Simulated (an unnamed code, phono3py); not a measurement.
# Scattering channels in CdS (Greenockite, P6_3mc), one at a time, part 2 of 6

The second- and third-order constants of CdS (Greenockite) come from an earlier supercell run; what does phono3py make of them?

Experimental results on record:
- thermal conductivity 16 W/m/K near room temperature (given in “Combining the AFLOW GIBBS and Elastic Libraries to efficiently and robustly screen thermo-mechanical properties of solids”, 2017, arXiv:1611.05714)

The unnamed code and phono3py 4.10.0; DFT LDA, scalar-relativistic, plane waves, PAW (the session's first sound run).

So far, κ at 300 K (W/m/K): step 3 (relaxation-time solution) 15.3; step 5 (isotopes none) 17.2.

The database entry behind the starting cell differs from other determinations of this structure, so it need not match the best structure at room temperature.

**6. Another q-mesh, third order supercell 3×3×2, supercell 3×3×2**

Level of this step: DFT LDA, scalar-relativistic, plane waves, PAW; phono3py on the unnamed code's force constants (phono3py).

Only the q-mesh of the transport sums changes.

Contents of phono3py.yaml:

```yaml
phono3py:
  version: "4.10.0"
  frequency_unit_conversion_factor: 15.633302
  symmetry_tolerance: 1.00000e-05

physical_unit:
  atomic_mass: "AMU"
  length: "angstrom"

space_group:
  type: "P6_3mc"
  number: 186
  Hall_symbol: "P 6c -2c"

primitive_matrix:
- [  1.000000000000000,  0.000000000000000,  0.000000000000000 ]
- [  0.000000000000000,  1.000000000000000,  0.000000000000000 ]
- [  0.000000000000000,  0.000000000000000,  1.000000000000000 ]

supercell_matrix:
- [   3,   0,   0 ]
- [   0,   3,   0 ]
- [   0,   0,   2 ]

# [primitive_cell block left out]
unit_cell:
  lattice:
  - [     4.073534191328695,     0.000000000028867,     0.000000000000000 ] # a
  - [    -2.036767095689348,     3.527784092860716,     0.000000000000000 ] # b
  - [     0.000000000000000,     0.000000000000000,     6.638253533600000 ] # c
  points:
  - symbol: Cd # 1
    coordinates: [  0.333333333333333,  0.666666666666667, -0.000535713900000 ]
    mass: 112.414000
    reduced_to: 1
  - symbol: Cd # 2
    coordinates: [  0.666666666666667,  0.333333333333333,  0.499464286100000 ]
    mass: 112.414000
    reduced_to: 2
  - symbol: S # 3
    coordinates: [  0.333333333333333,  0.666666666666667,  0.375535713900000 ]
    mass: 32.060000
    reduced_to: 3
  - symbol: S # 4
    coordinates: [  0.666666666666667,  0.333333333333333,  0.875535713900000 ]
    mass: 32.060000
    reduced_to: 4

# [supercell block left out]
phonon_supercell_matrix:
- [   3,   0,   0 ]
- [   0,   3,   0 ]
- [   0,   0,   2 ]

# [phonon_primitive_cell block left out]
# [phonon_supercell block left out]
nac:
  born_effective_charge:
  - # 1 (Cd)
    - [  2.063297721411953,  0.000000000000000,  0.000000000000000 ]
    - [  0.000000000000000,  2.063297721411953,  0.000000000000000 ]
    - [  0.000000000000000,  0.000000000000000,  2.162156918734075 ]
  - # 2 (Cd)
    - [  2.063297721411953,  0.000000000000000,  0.000000000000000 ]
    - [  0.000000000000000,  2.063297721411953,  0.000000000000000 ]
    - [  0.000000000000000,  0.000000000000000,  2.162156918734075 ]
  - # 3 (S)
    - [ -2.063297721411953,  0.000000000000000,  0.000000000000000 ]
    - [  0.000000000000000, -2.063297721411953,  0.000000000000000 ]
    - [  0.000000000000000,  0.000000000000000, -2.162156918734075 ]
  - # 4 (S)
    - [ -2.063297721411952,  0.000000000000000,  0.000000000000000 ]
    - [  0.000000000000000, -2.063297721411953,  0.000000000000000 ]
    - [  0.000000000000000,  0.000000000000000, -2.162156918734075 ]
  dielectric_constant:
    - [  6.408475421511072,  0.000000000000000,  0.000000000000000 ]
    - [  0.000000000000000,  6.408475421511071,  0.000000000000000 ]
    - [  0.000000000000000,  0.000000000000000,  6.515852874216041 ]
  unit_conversion_factor: 14.399645
```

Started as:

```console
> phono3py phono3py.yaml --mesh 3 3 3 --br --isotope --ts 100 300 600
```

Standard output:

```text
[banner, memory and clock lines left out]
Rust backend (phonors) using rayon (8 threads).
Running in phono3py.load mode.
Spglib version 2.8.0
----------------------------- General settings -----------------------------
Run mode: conductivity-RTA
HDF5 data compression filter: gzip
Crystal structure was read from "phono3py.yaml".
Supercell (dim): [3 3 2]
Phonon supercell (dim-fc2): [3 3 2]
Primitive matrix:
  [1. 0. 0.]
  [0. 1. 0.]
  [0. 0. 1.]
Spacegroup: P6_3mc (186)
Use -v option to watch primitive cell, unit cell, and supercell structures.
NAC parameters were read from "phono3py.yaml".
fc3 was read from "fc3.hdf5".
fc2 was read from "fc2.hdf5".
----------------------------- Force constants ------------------------------
Max drift of fc3: 0.00040000 (xxz) 0.00040000 (xxz) 0.00040000 (xzx)
Max drift of fc2: -0.00050000 (zy) -0.00050000 (zy)
--------------------------- Calculation settings ---------------------------
Non-analytical term correction (NAC): True
NAC unit conversion factor:  14.39964
BZ integration: Tetrahedron-method
Temperature:  100.0  300.0  600.0
Cutoff frequency: 0.01
Mesh sampling: [ 3 3 3 ]
Generating grid system ... [ 3 3 3 ]
fc3-r2q-transformation over three atoms: True
--------------------------- Phonon calculations ----------------------------
  PRB 50, 13035(R) (1994), PRB 55, 10355 (1997)
  G-cutoff distance: 0.91, Number of G-points: 313, Lambda: 0.24
Running harmonic phonon calculations...
-------------------- Lattice thermal conductivity (RTA) --------------------
Running heat capacity calculations...
Running velocity calculations...
Running isotope scattering calculations with tetrahedron method...
======================= Grid point 0 (1/6) =======================
q-point: ( 0.00  0.00  0.00)
Boundary mean free path (millimeter): 1000.000
Mass variance parameters: 2.72e-04 2.72e-04 1.65e-04 1.65e-04
Number of triplets: 6
Frequency     group velocity (x, y, z)     |gv|
  -0.023   (   0.000    0.000    0.000)    0.000
  -0.023   (   0.000    0.000    0.000)    0.000
  -0.000   (   0.000    0.000    0.000)    0.000
   1.259   (   0.000    0.000    0.000)    0.000
   1.259   (   0.000    0.000   -0.000)    0.000
   4.106   (   0.000   -0.000   -0.000)    0.000
   7.218   (   0.000    0.000    0.000)    0.000
   7.428   (   0.000    0.000   -0.000)    0.000
   7.428   (   0.000    0.000   -0.000)    0.000
   7.819   (   0.000    0.000   -0.000)    0.000
   7.819   (   0.000   -0.000   -0.000)    0.000
   9.202   (   0.000    0.000    0.000)    0.000
======================= Grid point 1 (2/6) =======================
q-point: ( 0.33  0.00  0.00)
Boundary mean free path (millimeter): 1000.000
Mass variance parameters: 2.72e-04 2.72e-04 1.65e-04 1.65e-04
Number of triplets: 8
Frequency     group velocity (x, y, z)     |gv|
   1.139   (   5.946    3.433    0.000)    6.866
   1.485   (   9.937    5.737    0.000)   11.474
   1.615   (   7.214    4.165    0.000)    8.330
   2.264   (  -2.650   -1.530    0.000)    3.060
[...]
[3 grid points left out]
======================= Grid point 17 (6/6) =======================
q-point: ( 0.33  0.33  0.33)
Boundary mean free path (millimeter): 1000.000
Mass variance parameters: 2.72e-04 2.72e-04 1.65e-04 1.65e-04
Number of triplets: 7
Frequency     group velocity (x, y, z)     |gv|
[...]
4.186   (  -1.220   -2.113    4.460)    5.084
   4.186   (   1.220    2.113    4.461)    5.084
   8.177   (  -0.925   -1.602   -2.767)    3.329
   8.177   (   0.925    1.602   -2.768)    3.329
   8.734   (  -0.942   -1.631    0.134)    1.888
   8.734   (   0.942    1.631    0.135)    1.888
   8.826   (  -0.000   -0.000    6.005)    6.005
   9.133   (  -0.000   -0.000   -5.090)    5.090
=================== End of collection of collisions ===================
----------- Thermal conductivity (W/m-k) with tetrahedron method -----------
#  T(K)        xx         yy         zz         yz         xz         xy
  100.0      12.430     12.430     42.323      0.000     -0.000      0.000
  300.0       5.687      5.687     14.459      0.000     -0.000      0.000
  600.0       3.268      3.268      7.519      0.000     -0.000      0.000

Thermal conductivity related properties were written into
"kappa-m333.hdf5".
Summary of calculation was written in "phono3py.yaml".
```

Elapsed: 0.62 s, on 8 threads of Arm Neoverse V1, shared host; peak memory 0.08 GiB.

Numbers from this step:

```
κ at 300 K            : 8.611 W/m/K
κ xx, yy, zz at 300 K : 5.687, 5.687, 14.46 W/m/K
```

W/m/K. Kappa, by row:

```
T (K)     xx     yy     zz  yz  xz  xy
  100  12.43  12.43  42.32   0   0   0
  300  5.687  5.687  14.46   0   0   0
  600  3.268  3.268  7.519   0   0   0
```

This mesh is far too coarse for the transport sums: κ at 300 K comes out at 8.61 against 15.3 W/(m K) in the base run.

**7. Another q-mesh, third order supercell 3×3×2, supercell 3×3×2 (run 2)**

Only the q-mesh of the transport sums changes.

phono3py.yaml is that of step 6.

Started as:

```console
> phono3py phono3py.yaml --mesh 7 7 3 --br --isotope --ts 100 300 600
```

Standard output:

```text
[banner, memory and clock lines left out]
Rust backend (phonors) using rayon (8 threads).
Running in phono3py.load mode.
Spglib version 2.8.0
----------------------------- General settings -----------------------------
Run mode: conductivity-RTA
HDF5 data compression filter: gzip
Crystal structure was read from "phono3py.yaml".
Supercell (dim): [3 3 2]
Phonon supercell (dim-fc2): [3 3 2]
Primitive matrix:
  [1. 0. 0.]
  [0. 1. 0.]
  [0. 0. 1.]
Spacegroup: P6_3mc (186)
Use -v option to watch primitive cell, unit cell, and supercell structures.
[...]
8.910   (  -1.782   -3.086    1.924)    4.050
   9.113   (   0.972    1.683   -4.423)    4.831
=================== End of collection of collisions ===================
----------- Thermal conductivity (W/m-k) with tetrahedron method -----------
#  T(K)        xx         yy         zz         yz         xz         xy
  100.0      38.342     38.342     39.730     -0.000     -0.000      0.000
  300.0      14.329     14.329     12.795     -0.000     -0.000      0.000
  600.0       7.653      7.653      6.590     -0.000     -0.000      0.000

Thermal conductivity related properties were written into
"kappa-m773.hdf5".
Summary of calculation was written in "phono3py.yaml".
```

Run time: 0.82 s. Hardware: 8 threads; peak memory 0.08 GiB; 1.9 s of CPU time.

This mesh is far too coarse for the transport sums: κ at 300 K comes out at 13.8 against 15.3 W/(m K) in the base run.

**8. Another q-mesh, third order supercell 3×3×2, supercell 3×3×2 (run 3)**

Only the q-mesh of the transport sums changes.

phono3py.yaml is that of step 7.

Started as:

```console
> phono3py phono3py.yaml --mesh 9 9 5 --br --isotope --ts 100 300 600
```

Standard output:

```text
[banner, memory and clock lines left out]
Rust backend (phonors) using rayon (8 threads).
Running in phono3py.load mode.
Spglib version 2.8.0
----------------------------- General settings -----------------------------
Run mode: conductivity-RTA
HDF5 data compression filter: gzip
Crystal structure was read from "phono3py.yaml".
Supercell (dim): [3 3 2]
Phonon supercell (dim-fc2): [3 3 2]
Primitive matrix:
  [1. 0. 0.]
  [0. 1. 0.]
  [0. 0. 1.]
Spacegroup: P6_3mc (186)
Use -v option to watch primitive cell, unit cell, and supercell structures.
[...]
8.888   (  -0.000   -0.000    6.404)    6.404
   9.078   (  -0.000   -0.000   -5.782)    5.782
=================== End of collection of collisions ===================
----------- Thermal conductivity (W/m-k) with tetrahedron method -----------
#  T(K)        xx         yy         zz         yz         xz         xy
  100.0      41.584     41.584     49.525      0.000      0.000      0.000
  300.0      14.545     14.545     15.562      0.000      0.000      0.000
  600.0       7.594      7.594      7.985      0.000      0.000      0.000

Thermal conductivity related properties were written into
"kappa-m995.hdf5".
Summary of calculation was written in "phono3py.yaml".
```

It took 1.7 s on 8 threads; peak memory 0.08 GiB; 8.2 s of CPU time.

W/m/K. Kappa, by row:

```
T (K)     xx     yy     zz  yz  xz  xy
  100  41.58  41.58  49.53   0   0   0
  300  14.54  14.54  15.56   0   0   0
  600  7.594  7.594  7.985   0   0   0
```

κ at 300 K goes from 15.3 in the base run to 14.9 W/(m K).

**9. Another q-mesh, third order supercell 3×3×2, supercell 3×3×2 (run 4)**

Only the q-mesh of the transport sums changes.

phono3py.yaml is that of step 8.

Started as:

```console
> phono3py phono3py.yaml --mesh 13 13 7 --br --isotope --ts 100 300 600
```

Standard output:

```text
[banner, memory and clock lines left out]
Rust backend (phonors) using rayon (8 threads).
Running in phono3py.load mode.
Spglib version 2.8.0
----------------------------- General settings -----------------------------
Run mode: conductivity-RTA
HDF5 data compression filter: gzip
Crystal structure was read from "phono3py.yaml".
Supercell (dim): [3 3 2]
Phonon supercell (dim-fc2): [3 3 2]
Primitive matrix:
  [1. 0. 0.]
  [0. 1. 0.]
  [0. 0. 1.]
Spacegroup: P6_3mc (186)
Use -v option to watch primitive cell, unit cell, and supercell structures.
[...]
8.931   (  -0.934   -1.618    5.278)    5.599
   9.052   (   0.130    0.226   -5.614)    5.621
=================== End of collection of collisions ===================
----------- Thermal conductivity (W/m-k) with tetrahedron method -----------
#  T(K)        xx         yy         zz         yz         xz         xy
  100.0      45.806     45.806     50.583     -0.000      0.000      0.000
  300.0      15.123     15.123     15.597     -0.000      0.000      0.000
  600.0       7.807      7.807      7.938     -0.000      0.000      0.000

Thermal conductivity related properties were written into
"kappa-m13137.hdf5".
Summary of calculation was written in "phono3py.yaml".
```

Wall time 8.1 s (8 threads); peak memory 0.09 GiB; 57 s of CPU time.

W/m/K. Kappa, by row:

```
T (K)     xx     yy     zz  yz  xz  xy
  100  45.81  45.81  50.58   0   0   0
  300  15.12  15.12   15.6   0   0   0
  600  7.807  7.807  7.938   0   0   0
```

κ at 300 K goes from 15.3 in the base run to 15.3 W/(m K).

**10. Another q-mesh, third order supercell 3×3×2, supercell 3×3×2 (run 5)**

Only the q-mesh of the transport sums changes.

phono3py.yaml is that of step 9.

Started as:

```console
> phono3py phono3py.yaml --mesh 17 17 9 --br --isotope --ts 100 300 600
```

Standard output:

```text
[banner, memory and clock lines left out]
Rust backend (phonors) using rayon (8 threads).
Running in phono3py.load mode.
Spglib version 2.8.0
----------------------------- General settings -----------------------------
Run mode: conductivity-RTA
HDF5 data compression filter: gzip
Crystal structure was read from "phono3py.yaml".
Supercell (dim): [3 3 2]
Phonon supercell (dim-fc2): [3 3 2]
Primitive matrix:
  [1. 0. 0.]
  [0. 1. 0.]
  [0. 0. 1.]
Spacegroup: P6_3mc (186)
Use -v option to watch primitive cell, unit cell, and supercell structures.
[...]
8.941   (   0.920   -1.597    5.896)    6.178
   9.041   (   0.277   -0.482   -5.848)    5.874
=================== End of collection of collisions ===================
----------- Thermal conductivity (W/m-k) with tetrahedron method -----------
#  T(K)        xx         yy         zz         yz         xz         xy
  100.0      45.233     45.233     52.224      0.000      0.000      0.000
  300.0      14.957     14.957     16.095      0.000      0.000      0.000
  600.0       7.714      7.714      8.191      0.000      0.000      0.000

Thermal conductivity related properties were written into
"kappa-m17179.hdf5".
Summary of calculation was written in "phono3py.yaml".
```

It took 34 s on 8 threads; peak memory 0.1 GiB; 4.3 min of CPU time.

κ at 300 K goes from 15.3 in the base run to 15.3 W/(m K).

**11. Another q-mesh, third order supercell 3×3×2, supercell 3×3×2 (run 6)**

Only the q-mesh of the transport sums changes.

phono3py.yaml is that of step 10.

Started as:

```console
> phono3py phono3py.yaml --mesh 21 21 11 --br --isotope --ts 100 300 600
```

Standard output:

```text
[banner, memory and clock lines left out]
Rust backend (phonors) using rayon (8 threads).
Running in phono3py.load mode.
Spglib version 2.8.0
----------------------------- General settings -----------------------------
Run mode: conductivity-RTA
HDF5 data compression filter: gzip
Crystal structure was read from "phono3py.yaml".
Supercell (dim): [3 3 2]
Phonon supercell (dim-fc2): [3 3 2]
Primitive matrix:
  [1. 0. 0.]
  [0. 1. 0.]
  [0. 0. 1.]
Spacegroup: P6_3mc (186)
Use -v option to watch primitive cell, unit cell, and supercell structures.
[...]
8.942   (  -0.000   -0.000    6.491)    6.491
   9.029   (  -0.000   -0.000   -6.192)    6.192
=================== End of collection of collisions ===================
----------- Thermal conductivity (W/m-k) with tetrahedron method -----------
#  T(K)        xx         yy         zz         yz         xz         xy
  100.0      45.351     45.351     51.972      0.000      0.000      0.000
  300.0      15.060     15.060     16.094      0.000      0.000      0.000
  600.0       7.767      7.767      8.179      0.000     -0.000      0.000

Thermal conductivity related properties were written into
"kappa-m212111.hdf5".
Summary of calculation was written in "phono3py.yaml".
```

It took 1.9 min on 8 threads; peak memory 0.11 GiB; 14 min of CPU time.

W/m/K. Kappa, by row:

```
T (K)     xx     yy     zz  yz  xz  xy
  100  45.35  45.35  51.97   0   0   0
  300  15.06  15.06  16.09   0   0   0
  600  7.767  7.767  8.179   0   0   0
```

κ at 300 K goes from 15.3 in the base run to 15.4 W/(m K).

**12. Mesh convergence**

This step: DFT LDA, scalar-relativistic, plane waves, PAW (phono3py 4.10.0).

Series, by row:

```
  q mesh  kappa at 100 K (W/m/K)  kappa at 300 K (W/m/K)  kappa at 600 K (W/m/K)  seconds
   3x3x3                   22.39                   8.611                   4.685     0.62
   7x7x3                    38.8                   13.82                   7.299     0.82
   9x9x5                   44.23                   14.88                   7.724      1.7
 13x13x7                    47.4                   15.28                   7.851     8.09
 17x17x9                   47.56                   15.34                   7.873    33.94
21x21x11                   47.56                    15.4                   7.904    111.6
```

[end of part 2 of 6]

[Long decimals in the printed logs are rounded to 6 places.]

[Logs are printed without paths, hosts, clocks, repeated set-up lines and the standing remarks that a program may print on its own settings, such as how far it seeks lower states.]

[Hosts, paths, dates, database ids (printed as entryN), source tags and the programs' standing remarks are cut or masked in the printed files.]

[Where the starting crystal was built by hand or by swapping elements, it need not be the compound's stable phase.]

[A step with changed settings may run another functional than the one named; its input shows which.]

[Pressures of single members of a volume series are the stress at the run's cutoff; with an incomplete basis they can lie off −dE/dV of the same runs, and they are not shown converged.]
